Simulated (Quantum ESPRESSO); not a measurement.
# LiCl: electronic free energy of the static lattice less the lowest against volume, fitted and tested on a withheld row

The database entry behind the starting cell differs from later determinations by our own check (0.1 to 0.3 % short, probably kX units), so it need not match the best structure at ambient conditions.

System: LiCl, 1 Li and 1 Cl in the cell, space group Fm-3m. From the study “LiCl (Fm-3m): from Born charge to LO-TO splitting”.

Method: DFT LDA, scalar-relativistic, plane waves, PseudoDojo norm-conserving pseudopotentials (Quantum ESPRESSO 7.5). Settings shared by all rows: cutoff 81 Ry, 8×8×8 k-mesh, fixed occupations, SCF threshold 1.00e-12 Ry.

Each row is one run; the cell is scaled evenly and the fractional positions agree within 0.0002.

Results; the value marked ? is withheld (times on 4 MPI ranks of Arm Neoverse V1, shared host):

```csv
volume (Å³/atom),electronic free energy of the static lattice less the lowest (meV/atom),time
14.376,7.833,3.5 s
14.835,?,3.5 s
15.294,0.000,3.6 s
15.753,1.670,3.5 s
16.211,6.335,3.8 s
```

Fit the rows given and predict the electronic free energy of the static lattice less the lowest at volume = 14.835 Å³/atom.

**Law.** Energy against volume follows the Birch–Murnaghan form, which is a polynomial in the Eulerian strain: second order (which fixes B′ at 4), a parabola in t = (V/15.294)^(−2/3) − 1. In symbols, E = c0 + c1 t + c2 t², with electronic free energy of the static lattice less the lowest in meV/atom.

**Fit.** Least squares on 4 rows gives c0 = 0.0056193, c1 = 0.82958 and c2 = 4389.72.

```csv
volume (Å³/atom),t,computed,fit,computed − fit
14.376,0.04213,7.833,7.8321,0.0009
15.294,0,0.000,0.0056,-0.0056
15.753,-0.01952,1.670,1.6621,0.0079
16.211,-0.038076,6.335,6.3381,-0.0031
```

The slope vanishes at t = -9.45e-5, so the minimum lies at V = 15.294 × (1 + t)^(−3/2) = 15.3 Å³/atom. There B = V d²E/dV² = (4/9)(1 + t)² (d²E/dt²) / V = 40.9 GPa.

**Prediction.** At volume = 14.835 Å³/atom, t = 0.020522, so the law predicts 1.8714 meV/atom. The computed value is 1.849 meV/atom, 0.0224 below the prediction. The row lies between fitted rows, so this is an interpolation.

[Host names and launcher messages were left out of these logs when they were recorded.]

[Logs are printed without paths, hosts, clocks, repeated set-up lines and the standing remarks that a program may print on its own settings, such as how far it seeks lower states.]

[Hosts, paths, dates, database ids (printed as entryN), source tags and the programs' standing remarks are cut or masked in the printed files.]
